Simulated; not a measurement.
# From PBE to G0W0: TlSb4F13 (I4/m)

How far does one-shot GW move the PBE gap of TlSb4F13 (I4/m)?

Program: an electronic-structure code. Level of theory: PBE, then G0W0 on it, plane waves, PAW. Results are calculated unless marked as measured.

## Step 1: Set-up

The structure is tetragonal, space group I4/m (No. 87). The conventional cell has a = 9.637 Å, b = 9.637 Å, c = 6.584 Å, α = 90.00°, β = 90.00°, γ = 90.00°. Nearest to Tl lie 8 F at 2.81 Å. Sb has 3 F at 1.95 to 2.10 Å nearest. Nearest to F lie 8 F at 2.70 Å. Nearest to F lie 1 Sb at 1.95 Å. Nearest to F lie 1 Sb at 2.10 Å. Farther neighbours and most contacts between anions are not listed.

The start is a cell from the Crystallography Open Database. Spin-orbit coupling is left out unless a step names it.

## Step 2: Relaxing the structure

The structure is relaxed first.

This step: DFT, PBE, plane waves, PAW; PAW set soft_1.

input.yaml reads:

```yaml
crystal:
  lattice:
    - [-4.8185, 4.8185, 3.292]
    - [4.8185, -4.8185, 3.292]
    - [4.8185, 4.8185, -3.292]
  atoms:
    - { symbol: Tl, position: [0.5, 0.5, 0.0] }
    - { symbol: Sb, position: [0.0194, 0.298, 0.3174] }
    - { symbol: Sb, position: [0.298, 0.9806, 0.2786] }
    - { symbol: Sb, position: [0.9806, 0.702, 0.6826] }
    - { symbol: Sb, position: [0.702, 0.0194, 0.7214] }
    - { symbol: F, position: [0.0, 0.0, 0.0] }
    - { symbol: F, position: [0.597, 0.847, 0.444] }
    - { symbol: F, position: [0.847, 0.403, 0.25] }
    - { symbol: F, position: [0.403, 0.153, 0.556] }
    - { symbol: F, position: [0.153, 0.597, 0.75] }
    - { symbol: F, position: [0.444, 0.333, 0.305] }
    - { symbol: F, position: [0.333, 0.028, 0.889] }
    - { symbol: F, position: [0.028, 0.139, 0.695] }
    - { symbol: F, position: [0.139, 0.444, 0.111] }
    - { symbol: F, position: [0.556, 0.667, 0.695] }
    - { symbol: F, position: [0.667, 0.972, 0.111] }
    - { symbol: F, position: [0.972, 0.861, 0.305] }
    - { symbol: F, position: [0.861, 0.556, 0.889] }
kpoints:
  mp_grid: { grid: [4, 4, 4] }
hamiltonian:
  xc: pbe
  pseudopotentials: { kind: paw, paw: { folder: soft_1 } }
scf:
  occupations: { method: fermi_dirac, width: 0.02 }
relax:
  f_tol: 0.02
  max_steps: 60
```

On the command line:

```console
$ dft run input.yaml --threads 2 --pin off --max-ram 92160MiB --backend cuda --events-out ev --progress --plain --runs-dir out --devices 1 --max-vram 13GiB
```

Numbers of over 12 decimals in the logs are rounded to 6 here.

Log:

```text
GPUs: using 1 of 1 available (devices: 1).
Engine: dft, x86_64-unknown-linux-gnu
Pseudopotentials: kind: paw
Pseudopotential: Tl, paw, valence charge 13, recommended cutoff 420 eV (normal), soft_1/Tl.paw
Pseudopotential: Sb, paw, valence charge 15, recommended cutoff 420 eV (normal), soft_1/Sb.paw
Pseudopotential: F, paw, valence charge 7, recommended cutoff 420 eV (normal), soft_1/F.paw
Functional definition: PBE
  parameter kappa = 0.804
  parameter beta = 0.066725
  exchange = pbe_x(kappa = kappa, mu = beta*pi^2/3)
  correlation = pbe_c(beta = beta)
device memory: the entry about to start is reckoned to put 3.8 GiB on a device that reports 64.6 GiB free (of which the cap on the GPU budget leaves the run 13.0 GiB)
GPU FFT provider: cuFFT
GPU libraries: cuBLAS 13.8.2, cuFFT 12.4.0, cuSOLVER 12.3.4
Crystal: 18 atoms, lattice volume = 305.734 Å³
Basis set: ecut = 420 eV, 6007 PW (Γ), exchange–correlation on 108×108×108 points (8 copies of the dense FFT grid, shifted against one another)
Bands: 100, of which v1, the nominal top of the filled ones, is band 82 counted from 1 (81 counted from 0)
Symmetry: 8 space group operations
Space group: I4/m (ITA 87), of the structure as read, at distance tolerance 6.7e-5 Å
k-points: 14 of 64
Non-local potential: Tl, projectors of the file, l = 0: 2, l = 1: 2, l = 2: 2, l = 3: 1
Non-local potential: Sb, projectors of the file, l = 0: 2, l = 1: 2, l = 2: 2, l = 3: 1
Non-local potential: F, projectors of the file, l = 0: 2, l = 1: 2, l = 2: 1
PAW form: soft (Blöchl's): semilocal exchange-correlation on the pseudo side does not see the compensation charge
PAW one-centre angular grid: Tl, 590 points (default); XC on 64 Gauss nodes
PAW one-centre angular grid: Sb, 590 points (default); XC on 64 Gauss nodes
PAW one-centre angular grid: F, 110 points (default); XC on 64 Gauss nodes
Initial density: superposition of atomic densities (chi_scale 0.1, normalization cell, long waves kept (reshape's long-wave potential 0.19 eV rms))
Initial wavefunctions: pseudopotential atomic-orbital guess
GPU buffer pool allocated for 157464 grid points (all kernels)
GPU transforms: local potential and band sums: pruned to the plane-wave sphere, on 54×54×54
Functional: x = pbe(κ = 0.804, μ = 0.219515), c = pbe(β = 0.066725)
SCF iter   1: F=—  HF=-47904.489235 eV  |F-HF|=—  |Δ(HF+E_count)|=         —  Δρ=1.10e-1  dr2=3.36e1  ethr=3.10e-3  ⟨swp⟩=6.0  Hψ=5762  notcnv=0  defer=30
preconditioner: auto → Resta (q_TF=auto, 2.459 Å⁻¹)  ε∞=4.4  [insulator: Δε(μ)=2.102 eV  Ē_g=12.846 eV  σ=0.020 eV  W_gap=1.00  n_scr=70 (ndim 8)  ℏωp=23.6 eV  f_vac=0.033  D(μ)=0.00/eV (n_scr^D=0)  ε∞_Penn≈4.4]
SCF iter   2: F=—  HF=-47895.708641 eV  |F-HF|=—  |Δ(HF+E_count)|=    8.78e0  Δρ=4.29e-2  dr2=5.90e0  ethr=3.10e-3  ⟨swp⟩=3.0  Hψ=2976  notcnv=0  defer=143
SCF iter   3: F=—  HF=-47894.422844 eV  |F-HF|=—  |Δ(HF+E_count)|=    1.29e0  Δρ=1.75e-2  dr2=1.74e0  ethr=3.10e-3  ⟨swp⟩=2.1  Hψ=2352  notcnv=0  defer=142
SCF iter   4: F=—  HF=-47893.954131 eV  |F-HF|=—  |Δ(HF+E_count)|=   4.69e-1  Δρ=9.56e-3  dr2=5.35e-1  ethr=1.06e-3  ⟨swp⟩=2.0  Hψ=1738  notcnv=0  defer=142
SCF iter   5: F=—  HF=-47893.771705 eV  |F-HF|=—  |Δ(HF+E_count)|=   1.82e-1  Δρ=6.04e-3  dr2=1.02e-1  ethr=3.26e-4  ⟨swp⟩=2.8  Hψ=2022  notcnv=0  defer=142
SCF iter   6: F=—  HF=-47893.744726 eV  |F-HF|=—  |Δ(HF+E_count)|=   2.70e-2  Δρ=1.34e-3  dr2=7.13e-3  ethr=6.22e-5  ⟨swp⟩=2.2  Hψ=2424  notcnv=0  defer=141
SCF iter   7: F=—  HF=-47893.748463 eV  |F-HF|=—  |Δ(HF+E_count)|=   3.74e-3  Δρ=1.09e-3  dr2=2.69e-3  ethr=4.35e-6  ⟨swp⟩=2.0  Hψ=2248  notcnv=0  defer=141
SCF iter   8: F=—  HF=-47893.748381 eV  |F-HF|=—  |Δ(HF+E_count)|=   8.25e-5  Δρ=3.71e-4  dr2=2.89e-4  ethr=1.64e-6  ⟨swp⟩=2.0  Hψ=2052  notcnv=0  defer=141
SCF iter   9: F=—  HF=-47893.748461 eV  |F-HF|=—  |Δ(HF+E_count)|=   7.95e-5  Δρ=8.52e-5  dr2=2.15e-5  ethr=1.76e-7  ⟨swp⟩=2.0  Hψ=1959  notcnv=0  defer=141
SCF iter  10: F=-47893.748505 eV  HF=-47893.748503 eV  |F-HF|=2.63e-6  |Δ(HF+E_count)|=   4.20e-5  Δρ=2.06e-5  dr2=1.60e-6  ethr=6.10e-9  ⟨swp⟩=4.4  Hψ=4626  notcnv=0
SCF 1 converged in 10 iterations: F = -47893.748505 eV  dr2 = 1.60e-6
  greatest PAW one-centre occupation: 0.997 electrons in one spin orbital (limit 2), on the Sb atom at site 4 (counted from 0), in its partial waves of l = 2
relax step   1: F+E_penalty+E_count = -47893.74850517 eV  Δ(F+E_penalty+E_count) = +0.000e0 eV  max|allowed force component| = 3.432e0 eV/Å  Δτ_max = 0.0000 Å  (10 SCF iters, dr2 threshold 1.00e-5 eV, accepted)
[...]
relax step   2: F+E_penalty+E_count = -47896.16177159 eV  Δ(F+E_penalty+E_count) = -2.413e0 eV  max|allowed force component| = 8.011e-1 eV/Å  Δτ_max = 0.1944 Å  (7 SCF iters, dr2 threshold 1.00e-4 eV, accepted)
[...]
relax step   3: F+E_penalty+E_count = -47896.76660251 eV  Δ(F+E_penalty+E_count) = -6.048e-1 eV  max|allowed force component| = 4.624e-1 eV/Å  Δτ_max = 0.1948 Å  (7 SCF iters, dr2 threshold 4.01e-5 eV, accepted)
[...]
relax step   4: F+E_penalty+E_count = -47896.95074662 eV  Δ(F+E_penalty+E_count) = -1.841e-1 eV  max|allowed force component| = 2.491e-1 eV/Å  Δτ_max = 0.1810 Å  (7 SCF iters, dr2 threshold 1.34e-5 eV, accepted)
[...]
relax step   5: F+E_penalty+E_count = -47896.98298020 eV  Δ(F+E_penalty+E_count) = -3.223e-2 eV  max|allowed force component| = 1.221e-1 eV/Å  Δτ_max = 0.0546 Å  (6 SCF iters, dr2 threshold 1.80e-5 eV, accepted)
[...]
relax step   6: F+E_penalty+E_count = -47896.97852973 eV  Δ(F+E_penalty+E_count) = +4.450e-3 eV  max|allowed force component| = 2.347e-1 eV/Å  Δτ_max = 0.0249 Å  (6 SCF iters, dr2 threshold 3.58e-6 eV, rejected (line search))
[...]
relax step   7: F+E_penalty+E_count = -47896.98493390 eV  Δ(F+E_penalty+E_count) = -1.954e-3 eV  max|allowed force component| = 3.323e-3 eV/Å  Δτ_max = 0.0081 Å  (8 SCF iters, accepted)
SCF converged after 8 iterations
Free energy (F): -47896.984934 eV
Harris-Foulkes:  -47896.984934 eV  (|F-HF|=7.36e-9)
Internal energy: -47896.984934 eV  (E = F + TS)
E sigma→0 (E₀):  -47896.984934 eV
Fermi energy:    5.547220 eV
--- Per-component energies (eV) ---
  E_band       = -1453.887526
  E_kinetic    = 3472.690525
  E_local      = -16452.950565  (includes V_loc(G=0)·N_el)
  E_nonlocal   = 2998.932680
  E_hartree    = 6438.618855
  E_xc         = -1583.616866
  E_vxc        = -1769.505027  (∫ρ·V_xc dr)
  E_paw        = -31003.755460  (= ΣΔE_a)
  E_vpaw       = -2580.301865  (= ΣTr[D̂ρ^β])
  E_aug_tail   = 0.009652  (compensation charges beyond the density's cutoff)
  E_ewald      = -11766.913755
  E_smearing   = -0.000000  (= −TS)
  E_closure    = 0.000000  (closes the sum)
  Σ components = -47896.984934   (vs F -47896.984934, Δ=0.00e0)
--- Forces (eV/Å), atoms counted from 1 ---
  atom   1  Tl    -0.00000000    -0.00000000     0.00000000
  atom   2  Sb    -0.00158404     0.00112707     0.00000000
  atom   3  Sb    -0.00112707    -0.00158404    -0.00000000
  atom   4  Sb     0.00158404    -0.00112707    -0.00000000
  atom   5  Sb     0.00112707     0.00158404    -0.00000000
  atom   6  F      0.00000000     0.00000000     0.00000000
  atom   7  F     -0.00332292    -0.00111345     0.00000000
  atom   8  F      0.00111345    -0.00332292    -0.00000000
  atom   9  F      0.00332292     0.00111345    -0.00000000
  atom  10  F     -0.00111345     0.00332292     0.00000000
  atom  11  F      0.00086041     0.00018598     0.00025081
  atom  12  F     -0.00018598     0.00086041     0.00025081
  atom  13  F     -0.00086041    -0.00018598     0.00025081
  atom  14  F      0.00018598    -0.00086041     0.00025081
  atom  15  F     -0.00086041    -0.00018598    -0.00025081
  atom  16  F      0.00018598    -0.00086041    -0.00025081
  atom  17  F      0.00086041     0.00018598    -0.00025081
  atom  18  F     -0.00018598     0.00086041    -0.00025081
  max |Σ_I F_I| component: 3.04e-18 eV/Å
--- Relaxed structure (7 steps of the walk, 6 accepted, 0 SCFs on fresh bases) ---
  F+E_penalty+E_count = -47896.98493390 eV   max|allowed force component| = 3.323e-3 eV/Å
  atoms:
    - { symbol: Tl, position: [0.500000, 0.500000, 3.1032385518721115e-19] }
    - { symbol: Sb, position: [0.0066872, 0.277467, 0.284154] }
    - { symbol: Sb, position: [0.277467, 0.993313, 0.270779] }
    - { symbol: Sb, position: [0.993313, 0.722533, 0.715846] }
    - { symbol: Sb, position: [0.722533, 0.0066872, 0.729221] }
    - { symbol: F, position: [2.9648924355222707e-19, -4.582258725375229e-19, 3.1032385518721217e-19] }
    - { symbol: F, position: [0.561039, 0.877260, 0.438299] }
    - { symbol: F, position: [0.877260, 0.438961, 0.316221] }
    - { symbol: F, position: [0.438961, 0.122740, 0.561701] }
    - { symbol: F, position: [0.122740, 0.561039, 0.683779] }
    - { symbol: F, position: [0.430173, 0.333965, 0.321928] }
    - { symbol: F, position: [0.333965, 0.012037, 0.903792] }
    - { symbol: F, position: [0.012037, 0.108245, 0.678072] }
    - { symbol: F, position: [0.108245, 0.430173, 0.096208] }
    - { symbol: F, position: [0.569827, 0.666035, 0.678072] }
    - { symbol: F, position: [0.666035, 0.987963, 0.096208] }
    - { symbol: F, position: [0.987963, 0.891755, 0.321928] }
    - { symbol: F, position: [0.891755, 0.569827, 0.903792] }
```

Elapsed: 20 s, on 1 × NVIDIA H100 80GB HBM3 (shared by 6 runs) with 2 threads of AMD EPYC 7R13 (Zen 3), shared host; peak memory 1 GiB.

Step by step:

| step | energy less that of the first step (eV) | largest force component (eV/Å) |
| --- | --- | --- |
| 1 | 0.0000 | 3.4319 |
| 2 | -2.4133 | 0.8011 |
| 3 | -3.0181 | 0.4624 |
| 4 | -3.2022 | 0.2491 |
| 5 | -3.2345 | 0.1221 |
| 6 | -3.2300 | 0.2347 |
| 7 | -3.2364 | 0.0033 |

Relaxation step 6 was tried and not accepted.

Forces are held to the 8 operations that the run works with; a distortion that breaks them can't arise in this run.

The atoms that moved most (Å):

| atom | dx | dy | dz | length |
| --- | --- | --- | --- | --- |
| F7 | 0.292 | -0.347 | 0.000 | 0.453 |
| F8 | 0.347 | 0.292 | 0.000 | 0.453 |
| F9 | -0.292 | 0.347 | 0.000 | 0.453 |
| F10 | -0.347 | -0.292 | 0.000 | 0.453 |
| Sb3 | 0.123 | -0.198 | 0.000 | 0.233 |
| Sb5 | -0.123 | 0.198 | 0.000 | 0.233 |
| Sb4 | 0.198 | 0.123 | 0.000 | 0.233 |
| Sb2 | -0.198 | -0.123 | 0.000 | 0.233 |

The relaxed structure:

```cif
data_structure
_symmetry_space_group_name_H-M 'P 1'
_symmetry_Int_Tables_number 1
_cell_length_a 7.5679
_cell_length_b 7.5679
_cell_length_c 7.5679
_cell_angle_alpha 100.907
_cell_angle_beta 100.907
_cell_angle_gamma 128.430
_cell_volume 305.73
loop_
_atom_site_label
_atom_site_type_symbol
_atom_site_fract_x
_atom_site_fract_y
_atom_site_fract_z
_atom_site_occupancy
Tl1 Tl 0.50000 0.50000 0.00000 1
Sb2 Sb 0.00669 0.27747 0.28415 1
Sb3 Sb 0.27747 0.99331 0.27078 1
Sb4 Sb 0.99331 0.72253 0.71585 1
Sb5 Sb 0.72253 0.00669 0.72922 1
F6 F 0.00000 0.00000 0.00000 1
F7 F 0.56104 0.87726 0.43830 1
F8 F 0.87726 0.43896 0.31622 1
F9 F 0.43896 0.12274 0.56170 1
F10 F 0.12274 0.56104 0.68378 1
F11 F 0.43017 0.33397 0.32193 1
F12 F 0.33397 0.01204 0.90379 1
F13 F 0.01204 0.10825 0.67807 1
F14 F 0.10825 0.43017 0.09621 1
F15 F 0.56983 0.66603 0.67807 1
F16 F 0.66603 0.98796 0.09621 1
F17 F 0.98796 0.89175 0.32193 1
F18 F 0.89175 0.56983 0.90379 1
```

(Continued in part 2 of 4.)

[Paths, hosts, dates, memory and timing lines, banners, echoed tables and standing remarks are left out of the program output.]

[Logs are printed without paths, hosts, clocks, repeated set-up lines and the standing remarks that a program may print on its own settings, such as how far it seeks lower states.]

[Runs of the session that timed out or met a known fault of the program may be left out.]

[Cells called generated may have been cut or substituted from an entry of the Crystallography Open Database or the Materials Project.]

[Hosts, paths, dates, database ids (printed as entryN), source tags and the programs' standing remarks are cut or masked in the printed files.]

[Where an RPA ε∞ is given, it is that of the G0W0 mesh and is not shown converged in it. Names of k-points follow the symmetry that the program found, which can be lower than the space group named. Band edges on a path are those of the sampled points; other points can move an edge, and change direct to indirect where valleys lie close.]

[Hybrid gaps are those of their k-mesh and are not shown converged in it.]
